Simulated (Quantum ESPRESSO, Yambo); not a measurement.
# How the form of the self-energy moves the gap of ZrS2 (P-3m1), part 2 of 2

How much does the gap of ZrS2 (P-3m1) depend on the approximation to the self-energy?

Quantum ESPRESSO 7.5 and Yambo 5.3.0; PBE and many-body steps on it, plane waves. Known limits of the many-body steps: not at the basis limit; no spin-orbit coupling.

So far. Step 2 (Empty states on the mesh, 6×6×4 mesh, 309 bands): On this mesh the gap is 1.069 eV. Step 4 (G0W0, Godby-Needs plasmon pole): The gap on the mesh goes from 1.07 eV to 2.13 eV, a correction of +1.06 eV.

## Step 5: One-shot COHSEX

This step: one-shot COHSEX on PBE, plane waves, norm-conserving pseudopotentials.

gw4.in

```
HF_and_locXC
gw0
dyson
cohsex
em1s
rim_cut
RandQpts= 1000000
RandGvec= 1 RL
EXXRLvcs= 58 Ry
VXCRLvcs= 232 Ry
Chimod= "HARTREE"
% BndsRnXs
 1 | 133 |
%
NGsBlkXs= 10 Ry
% LongDrXs
 1 | 1 | 1 |
%
% GbndRnge
 1 | 133 |
%
DysSolver= "n"
ExtendOut
% QPkrange
 1 | 1 | 11 | 14 |
 12 | 12 | 11 | 14 |
%
```

The run is started by

```
$ OMP_NUM_THREADS=1 mpirun -n 4 yambo -F gw4.in -J gw4 -C gw4 > gw4.log
```

Output:

```text
 Yambo, version 5.3.0

 [02] CORE Variables Setup
 =========================

  [... cell, symmetries and grids as in the set-up ...]

  [02.05] Energies & Occupations
  ==============================

  [X] === General ===
  [X] Electronic Temperature                        :  0.000000  0.000000 [eV K]
  [X] Bosonic    Temperature                        :  0.000000  0.000000 [eV K]
  [X] Finite Temperature mode                       : no
  [X] El. density                                   :  0.33666E+24 [cm-3]
  [X] Fermi Level                                   :  6.440968 [eV]

  [X] === Gaps and Widths ===
  [X] Conduction Band Min                           :  1.069428 [eV]
  [X] Valence Band Max                              :  0.000000 [eV]
  [X] Filled Bands                                  :  12
  [X] Empty Bands                                   :   13  309
  [X] Direct Gap                                    :  1.627830 [eV]
  [X] Direct Gap localized at k                     :  1
  [X] Indirect Gap                                  :  1.069428 [eV]
  [X] Indirect Gap between kpts                     :   1  12
  [X] Last valence band width                       :  1.702108 [eV]
  [X] 1st conduction band width                     :  1.263477 [eV]

 [03] Transferred momenta grid and indexing
 ==========================================

 IBZ Q-points                                      :  24
 BZ  Q-points                                      :  144

 K/Q-points units:
 rlu = crystal or reduced units; cc = cartesian coordinates; iku = interal k-units

 Q [ 1]         [rlu]:  0.000000  0.000000  0.000000
 Q [ 2]         [rlu]:  0.000000  0.000000  0.250000
 Q [ 3]         [rlu]:  0.000000  0.000000 -0.500000
[...]
[xc] Functional : Perdew, Burke & Ernzerhof(X)+Perdew, Burke & Ernzerhof(C)
 [xc] LIBXC used to calculate xc functional
  PP Number of Atomic Species                      :  2
  NLCC RL compoments                               :  28651
  PP Number of Atomic Species                      :  2
  NLCC RL compoments                               :  28651

 [xc] E_xc :  -10.44509 [Ha]
      E_xc :  -20.89019 [Ry]

  Local XC kind (lXC) : Perdew, Burke & Ernzerhof(X)+Perdew, Burke & Ernzerhof(C)
  Non-Local XC kind (nlXC) : Hartree-Fock

  Corrections @ K [1] :  [eV]
 <11|nlXC|11> = -15.89455 -0.61223E-17 <11|lXC|11> = -13.58302 -0.47204E-16
 <12|nlXC|12> = -15.71203  0.36290E-17 <12|lXC|12> = -13.26534 -0.18882E-15
 <13|nlXC|13> = -8.614223 -0.19928E-17 <13|lXC|13> = -14.00738  0.37763E-15
[...]
Corrections @ K [12] :  [eV]
[...]
<13|nlXC|13> = -8.304710  0.24199E-17 <13|lXC|13> = -12.90075 -0.94408E-16
 <14|nlXC|14> = -8.705115  0.14086E-18 <14|lXC|14> = -15.29715  0.28323E-15

 [08] Dyson equation: Newton solver
 ==================================

 [Newton] Sc step       :  0.100000 [eV]
 [Newton] Sc steps      :  1

  [08.01] G0W0 (COHSEX)
  =====================

  [  GW  ] Bands range     :   1  14

  QP @ state[ 1 ] K range:  1  1
  QP @ state[ 1 ] b range:  11  14
  QP @ state[ 2 ] K range:  12  12
  QP @ state[ 2 ] b range:  11  14

   Sc Empty Bands                                   : no
   Sc bands terminator                              : no
   Sx RL components                                 :   3657

   QP @ state[ 1 ] K range                          :  1  1
   QP @ state[ 1 ] b range                          :  11  14
   QP @ state[ 2 ] K range                          :  12  12
   QP @ state[ 2 ] b range                          :  11  14
   GF WF`s kind                                     : Perdew, Burke & Ernzerhof(X)+Perdew, Burke & Ernzerhof(C)
   Xs energies kind                                 : Perdew, Burke & Ernzerhof(X)+Perdew, Burke & Ernzerhof(C)
   Xs WF`s kind                                     : Perdew, Burke & Ernzerhof(X)+Perdew, Burke & Ernzerhof(C)

 [11] Game Over & Game summary
```

This step gave:

```yaml
quasiparticle_gap_on_the_points_computed: 2.699 eV
starting_gap_on_the_mesh: 1.069 eV
k_of_the_valence_top: 0, 0, 0
k_of_the_conduction_bottom: 0, -0.5, -0.5
least_direct_quasiparticle_gap_on_the_computed_points: 3.371 eV
z_at_the_valence_top: 1
z_at_the_conduction_bottom: 1
```

Against G0W0 in Yambo (6×6×4 mesh, 133 bands, screening to 136.1 eV, Godby-Needs plasmon pole), the gap moves by +0.569 eV.

## Step 6: One-shot Hartree-Fock

This step: one-shot Hartree-Fock on PBE, plane waves, norm-conserving pseudopotentials.

gw5.in

```
HF_and_locXC
rim_cut
RandQpts= 1000000
RandGvec= 1 RL
EXXRLvcs= 58 Ry
VXCRLvcs= 232 Ry
% QPkrange
 1 | 1 | 11 | 14 |
 12 | 12 | 11 | 14 |
%
```

The run is started by

```
$ OMP_NUM_THREADS=1 mpirun -n 4 yambo -F gw5.in -J gw5 -C gw5 > gw5.log
```

Output:

```text
 Yambo, version 5.3.0

 [02] CORE Variables Setup
 =========================

  [... cell, symmetries and grids as in the set-up ...]

  [02.05] Energies & Occupations
  ==============================

  [X] === General ===
  [X] Electronic Temperature                        :  0.000000  0.000000 [eV K]
  [X] Bosonic    Temperature                        :  0.000000  0.000000 [eV K]
  [X] Finite Temperature mode                       : no
  [X] El. density                                   :  0.33666E+24 [cm-3]
[...]
[xc] E_xc :  -10.44509 [Ha]
      E_xc :  -20.89019 [Ry]

  Local XC kind (lXC) : Perdew, Burke & Ernzerhof(X)+Perdew, Burke & Ernzerhof(C)
  Non-Local XC kind (nlXC) : Hartree-Fock

  Corrections @ K [1] :  [eV]
 <11|nlXC|11> = -15.89455 -0.61223E-17 <11|lXC|11> = -13.58302 -0.47204E-16
 <12|nlXC|12> = -15.71203  0.36290E-17 <12|lXC|12> = -13.26534 -0.18882E-15
 <13|nlXC|13> = -8.614223 -0.19928E-17 <13|lXC|13> = -14.00738  0.37763E-15
[...]
Corrections @ K [12] :  [eV]
[...]
<13|nlXC|13> = -8.304710  0.24199E-17 <13|lXC|13> = -12.90075 -0.94408E-16
 <14|nlXC|14> = -8.705115  0.14086E-18 <14|lXC|14> = -15.29715  0.28323E-15

 [08] Game Over & Game summary
```

Numbers from this step:

```
quasiparticle gap on the mesh                         : 8.019 eV
starting gap on the mesh                              : 1.069 eV
k of the valence top                                  : 0, 0, 0
k of the conduction bottom                            : 0, -0.5, -0.5
least direct quasiparticle gap on the computed points : 9.208 eV
```

Against G0W0 in Yambo (6×6×4 mesh, 133 bands, screening to 136.1 eV, Godby-Needs plasmon pole), the gap moves by +5.889 eV.

## Step 7: Side by side

| run | mesh | bands | screening cutoff (eV) | DFT gap (eV) | gap on the mesh (eV) | direct (eV) |
| --- | --- | --- | --- | --- | --- | --- |
| G0W0, Godby-Needs plasmon pole | 6×6×4 | 133 | 136.1 | 1.069 | 2.129 | 2.881 |
| one-shot COHSEX | 6×6×4 | 133 | 136.1 | 1.069 | 2.699 | 3.371 |
| one-shot Hartree-Fock | 6×6×4 | - | - | 1.069 | 8.019 | 9.208 |

## Step 8: Outcome

```
G0W0, Godby-Needs plasmon pole : 2.129 eV
one-shot COHSEX                : 2.699 eV
one-shot Hartree-Fock          : 8.019 eV
known limits                   : not at the basis limit; no spin-orbit coupling
```

What this shows: One-shot COHSEX: +0.569 eV against G0W0, Godby-Needs plasmon pole. One-shot Hartree-Fock: +5.889 eV against G0W0, Godby-Needs plasmon pole. Bare exchange alone opens the gap to 8.02 eV; against G0W0, correlation takes back 5.89 eV. Static COHSEX lies above G0W0: it lacks the factor Z and overstates the Coulomb hole of the filled states. Against experiment, by G0W0, Godby-Needs plasmon pole: the gap of 2.13 eV lies +0.45 eV from the measured 1.68 eV (indirect, quoted 2022). These are gaps on the mesh, at modest bands and cutoff. The calculation has static nuclei and no excitons; a measured gap holds zero-point and thermal motion, which mostly lowers it. Bands and cutoff are finite, so the gap is not at the basis limit. The miss can reach some tenths of an eV and take either sign; the mesh is an error of its own. The many-body steps are scalar-relativistic: spin-orbit coupling is not in them.

[Paths, hosts, dates, memory and timing lines, banners, echoed tables and standing remarks are left out of the program output.]

[Logs are printed without paths, hosts, clocks, repeated set-up lines and the standing remarks that a program may print on its own settings, such as how far it seeks lower states.]

[Runs of the session that timed out or met a known fault of the program may be left out.]

[Hosts, paths, dates, database ids (printed as entryN), source tags and the programs' standing remarks are cut or masked in the printed files.]
